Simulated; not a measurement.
# The interstitial Na_i (void) in GaN (F-43m) at charge +1, part 2 of 2

How does the lattice of GaN (F-43m) respond to Na_i (void) at charge +1, and which states lie at the filling edge? The model is a cell of 54 host atoms with 1 Na put in.

Plane-wave PAW DFT, r2SCAN; relaxation and single points of a defect supercell at fixed charge in a uniform background.

So far: Starting point; Relaxation, r2SCAN.

### 3. Single point

Level of this step: plane-wave PAW DFT, r2SCAN; single point of a charged defect supercell on the structure relaxed with r2SCAN; PAW set soft_1.

This run also reports how far each state near the gap is spread.

Input file qp1.point/input.yaml:

```yaml
crystal:
  checkpoint: "../qp1.relax.run"
  host: checkpoint
total_charge: 1
basis:
  ecutwfc: 500
  xc_grid: 2
hamiltonian:
  xc: r2scan
  pseudopotentials: { kind: paw, paw: { folder: soft_1 } }
kpoints:
  mp_grid: { grid: [2, 2, 2], shift: [0.5, 0.5, 0.5] }
scf:
  occupations: { method: fixed }
  max_iter: 80
output:
  forces: true
  eigenvalues: true
  charged_corrections:
    epsilon: 6.0
    static_epsilon: 10.56
    defect_position: [0.25, 0.25, 0.916667]
  eigenstates: { localisation: true }
  populations: true
  band_densities: [{ bands: [v1, v1] }, { bands: [c1, c1] }]
  write_density: true
  write_potential: true
  volumetric_format: npy
  elf: true
checkpoint:
  read: "../qp1.relax.run"
  write: "../qp1.point.run"
  compress: false
  write_wavefunctions: false
  write_every: 100000
```

Run with:

```
dft run input.yaml --threads 4 --pin off --max-ram 7536MiB --backend cpu --events-out ev --progress --plain --runs-dir out
```

Numbers of over 12 decimals in the logs are rounded to 6 here.

The log of the run:

```text
[...]
crystal.checkpoint: the structure is that of <dir>, a `relax` run, at its step 5: its result, under r2scan at a charge of 1 e; 55 atoms read, 0 with a starting moment; crystal.structure_sha256 for this input is
[...]
Crystal: 55 atoms, lattice volume = 614.353 Å³
Basis set: ecut = 500 eV, 15593 PW (Γ), exchange–correlation on 144×144×144 points (8 copies of the dense FFT grid, shifted against one another)
Bands: 302, of which v1, the nominal top of the filled ones, is band 247 counted from 1 (246 counted from 0)
Symmetry: 1 space group operations
[...]
k-points: 4 of 8 (time reversal used)
[...]
SCF iter   1: F=—  HF=-114257.344645 eV  |F-HF|=—  |Δ(HF+E_count)|=         —  Δρ=2.41e-6  dr2=4.14e-8  dr2_τ=5.61e-10  ethr=2.65e-11  ⟨swp⟩=3.0  Hψ=2979  notcnv=0
[...]
SCF iter   2: F=-114257.344645 eV  HF=-114257.344645 eV  |F-HF|=1.86e-9  |Δ(HF+E_count)|=   4.26e-9  Δρ=1.59e-6  dr2=1.83e-8  dr2_τ=2.51e-10  ethr=8.38e-12  ⟨swp⟩=6.0  Hψ=6114  notcnv=0
SCF 1 converged in 2 iterations: F = -114257.344645 eV  dr2 = 1.83e-8
[...]
SCF converged after 2 iterations
Free energy (F): -114257.344645 eV
[...]
Internal energy: -114257.344645 eV  (E = F + TS)
E sigma→0 (E₀):  -114257.344645 eV
Fermi energy:    9.596412 eV
[...]
--- Forces (eV/Å), atoms counted from 1 ---
  atom   1  Ga     0.00137443     0.00136589     0.00065002
  atom   2  N     -0.00002022    -0.00036163    -0.00099460
  [... 4 atoms left out ...]
  atom   7  Ga     0.00063304     0.00008457    -0.00000288
  atom   8  N      0.00017025    -0.00087618    -0.00177304
  [... 10 atoms left out ...]
  atom  19  Ga    -0.00111836     0.00153127    -0.00064015
  atom  20  N      0.00022687     0.00047682    -0.00030144
  [... 3 atoms left out ...]
  atom  24  N     -0.00123762    -0.00093753     0.00122811
  atom  25  Ga    -0.00086465     0.00193011    -0.00015455
  [... 3 atoms left out ...]
  atom  29  Ga    -0.00039500     0.00068444    -0.00084742
  atom  30  N     -0.00049312     0.00105594     0.00089182
  [... 24 atoms left out ...]
  atom  55  Na     0.00152876     0.00091811    -0.00102164
  max |Σ_I F_I| component: 6.00e-3 eV/Å
--- Charged-cell corrections in eV (Makov–Payne, q = +1.000 e, ε = 6.000 of the electrons, 10.560 with the ions) ---
[...]
E_corr1          = +0.407697  (monopole, q²α_M/2εL)
  F Makov-Payne    = n/a  (the rows are of the electrons' constant alone; dft place-levels tells what screens the charge)
[...]
--- Band table (eV) ---
[...]
[... further k-points left out ...]
--- Löwdin populations: 55 sites ---
  site symbol       q [e]
     0     Ga     12.1577
     1      N      5.8266
  [... 4 atoms left out ...]
     6     Ga     12.2346
     7      N      5.8266
  [... 10 atoms left out ...]
    18     Ga     12.2346
    19      N      5.8266
  [... 3 atoms left out ...]
    23      N      5.8266
    24     Ga     12.2349
  [... 3 atoms left out ...]
    28     Ga     12.2346
    29      N      5.8266
  [... 24 atoms left out ...]
    54     Na      8.0746
  spilling = 0.001650 (of n_electrons = 494.000000)
--- Band densities, each state counted as filled ---
  window                                       electrons  max residual (eV)  cut levels
  bands: [v1, v1]                               2.000000            7.6e-10           1
  bands: [c1, c1]                               2.000000             1.5e-5           0
```

The job ended after 63 s (4 threads of Arm Neoverse V1, shared host; peak memory 4.3 GiB; 4.1 min of CPU time).

States next to the filling edge at the first k-point, on the run's own zero (eigenstates.tsv). The participation number counts the atoms that a state is spread over, of 55; bands count from 0.

```csv
spin,band,energy (eV),occupation,participation,largest share on,share
both,241,8.894,2.00,29.6,N6,0.08
both,242,8.899,2.00,31.0,N10,0.05
both,243,9.127,2.00,35.7,N24,0.04
both,244,9.127,2.00,35.7,N6,0.04
both,245,9.596,2.00,33.5,N42,0.05
both,246,9.596,2.00,33.5,N4,0.05
both,247,12.447,0.00,52.8,N26,0.02
both,248,14.112,0.00,45.9,Ga29,0.04
both,249,14.112,0.00,45.9,Ga29,0.04
both,250,14.112,0.00,46.3,Ga19,0.04
both,251,14.464,0.00,49.3,Ga1,0.03
```

Under r2SCAN at the first k-point of a 2×2×2 shifted mesh, the highest filled state is spread over 33 of 55 atoms, and the lowest empty one, 2.85 eV above it, is spread over 53 of 55 atoms.

Löwdin populations of the atoms near the centre, and their excess over far atoms of the same element, which can also hold differences between inequivalent host sites (the log counts sites from 0):

```csv
atom,distance from the centre (Å),electrons,excess
Na55,0.01,8.075,-
Ga25,2.16,12.235,0.093
Ga19,2.17,12.235,0.092
Ga7,2.17,12.235,0.092
Ga29,2.17,12.235,0.092
N20,2.24,5.827,0.029
N8,2.24,5.827,0.029
N30,2.25,5.827,0.029
```

Smooth density of the highest filled band in the ac plane at fractional y = 0.250, through the centre, with atoms of Na within 0.45 Å of it.

Ten steps, logarithmic in the rise over the least value, from '0' (0.00 × 1e-3 Å⁻³) to '9' (1.70 × 1e-3 Å⁻³), each cell a mean:
```
788755645787652135788752125
356655884456542002456652001
356765586456764112356764101
358997544367886444457886434
656898666557898667656898567
975688668864788679975687679
998556568985466679997556579
999743247887534468999743368
899853125777642136899853136
566642002455541003567652003
356654111234431012456653112
357887433335654344467886434
656898666544666567657898567
975688668864466578864687679
998556568887444468987456579
999744357898732357898744468
899863235788752136788753236
567752002566652002566652003
456763111245542001245542001
468886433235664333246664223
447898656533566566535665455
754788667753355578864455467
886466568875323478987433367
898644457887632357898742257
```
Columns run along a (9.5 Å), rows up along c (9.5 Å). Atoms in or near the plane, at fractional coordinates: Na at (0.25, 0.92).

Smooth density of the lowest empty band in the ac plane at fractional y = 0.250, through the centre, with atoms of Na within 0.45 Å of it.

Values in units of 1e-3 Å⁻³, 13 rows by 16 columns, each cell a mean:
```
4.8 2.9 1.0 0.9 1.1 1.5 3.2 5.7 7.3 6.3 4.1 2.2 2.6 4.8 6.7 7.1
3.5 1.2 0.5 0.4 1.2 0.3 0.6 1.4 3.5 5.4 4.4 1.8 0.9 2.0 4.6 5.7
3.3 1.2 0.4 0.6 1.3 1.7 1.0 0.4 0.9 2.6 3.7 2.2 0.7 0.6 1.9 3.8
2.5 2.5 2.0 2.1 3.4 4.5 4.3 3.1 2.0 2.1 2.3 2.3 2.1 1.5 1.7 2.4
2.5 2.7 4.2 5.2 6.4 6.3 5.8 7.2 6.3 4.8 3.4 2.2 2.8 3.4 3.5 3.3
2.4 1.5 2.4 4.7 6.7 6.2 4.5 4.8 6.3 6.4 4.4 2.0 1.4 2.4 3.8 3.8
2.5 0.9 0.5 1.7 4.1 4.6 2.3 1.1 2.0 4.1 4.4 2.1 0.6 0.7 2.1 3.5
2.5 1.9 1.0 1.0 2.0 2.8 2.6 1.5 1.1 2.0 2.7 2.4 1.6 1.0 1.4 2.3
2.3 2.6 3.4 3.4 3.4 2.7 2.6 3.4 3.0 2.9 2.7 2.2 3.2 3.6 3.4 3.1
2.9 1.9 3.3 5.4 6.2 4.5 2.5 2.7 3.8 4.2 3.4 2.2 2.5 4.7 6.3 5.3
3.8 1.0 0.9 3.2 6.9 6.6 2.7 1.0 1.8 3.5 3.7 1.9 0.9 2.2 6.0 7.3
5.5 1.8 0.4 1.0 4.0 6.8 5.5 2.3 1.3 2.3 3.3 2.7 1.4 1.4 4.2 7.0
5.1 3.6 0.9 0.3 1.7 4.2 5.7 6.7 4.6 3.5 2.7 2.4 3.2 3.7 5.2 6.3
```
Columns run along a (9.5 Å), rows up along c (9.5 Å). Atoms in or near the plane, at fractional coordinates: Na at (0.25, 0.92).

Electrostatic potential energy in the ac plane at fractional y = 0.250, through the centre, with atoms of Na within 0.45 Å of it. With pseudopotentials it is smooth inside the atoms' cores, unlike the true potential.

Ten even steps from '0' (-1 eV) to '9' (14 eV), each cell a mean:
```
102310002311268875110268874
766520000466678888643578888
998861000268899888888888888
899986200268999888899999888
579998743468999864579999864
026999852247999730026999730
631699850003799831531699831
461379861120379861462379851
110278874010168885110268885
644578887521268888644578988
988889888876678888888889989
899999877889998877899999888
579999754578999754579999864
026999720026899730026999730
631699731631699731641699731
461379851561379861472278861
110278875110278885110268885
644578888643578988643578888
988889888888889999988888888
899999877789999888899998777
689999864468999865579998644
047999851004799730026898510
203677751120488731631688611
101442243010168851572278740
```
Columns run along a (9.5 Å; values clipped at the 3rd and 97th percentile), rows up along c (9.5 Å). Atoms in or near the plane, at fractional coordinates: Na at (0.25, 0.92).

From the caveats of place-levels on the r2SCAN run of this state at a 2×2×2 shifted mesh, each cut to its opening words:

- charge +1: it parts from the run at its places by a charge that spreads by about 2.8 Å along one vector (1.3 Å or more is wide), by its potential at epsilon 6, taken for [...]
- charge +1: its alignment with the host at atomic sites is doubtful: the mean over the far sites moves by -0.1532 eV from their farther parts to their nearer, more than [...]

### 4. Summary of results

- charge: +1
- total moment: none, the run has no spin polarisation
- energy gained in the first finished relaxation of this state as set up: 3.77 eV, from the start as set up
- largest displacement from the places given at the start: 0.22 Å
- neighbours of Na55: Ga 2.17, Ga 2.17, Ga 2.17, Ga 2.17, N 2.25, N 2.25, N 2.25, N 2.25, N 2.25, N 2.25 Å
- highest filled state at the first k-point: spread over 33 of 55 atoms
- lowest empty state at the first k-point: 2.85 eV above it, spread over 53 of 55 atoms

In words: At charge +1 the cell relaxes by 3.77 eV from its start (a figure that depends in part on that start) in its first finished relaxation; after the last one (r2SCAN) atoms stand up to 0.22 Å from the places given at the start; at the first k-point the highest filled state is spread over 33 of 55 atoms and the lowest empty one lies 2.85 eV above it. place-levels (r2SCAN) holds charge +1 at 0 μB, and puts (+1/0) at 2.20 eV (with band filling) above the valence top, with a gap of 2.17 eV. The energy fell by 3.765 eV from the randomly displaced start; against the sites as typed, Ga25 ends farthest off, by 0.22 Å, once the mean shift is taken out. Against a neutral run at the same places, place-levels reads the difference in charge as wide (2.78 Å where it is widest against the cell, wide from 1.35 Å); the carrier so read can be that of either run. Keep in mind: r2SCAN makes the gap too small and tends to spread out bound carriers.

[Logs are printed without paths, hosts, clocks, repeated set-up lines and the standing remarks that a program may print on its own settings, such as how far it seeks lower states.]

[Hosts, paths, dates, database ids (printed as entryN), source tags and the programs' standing remarks are cut or masked in the printed files.]

[A defect's name tells the site on which it was built; relaxed atoms can leave that site.]

[For some hosts the program warned that the k-mesh of the response run may be too coarse for force constants and the static dielectric constant; such warnings are not shown here.]
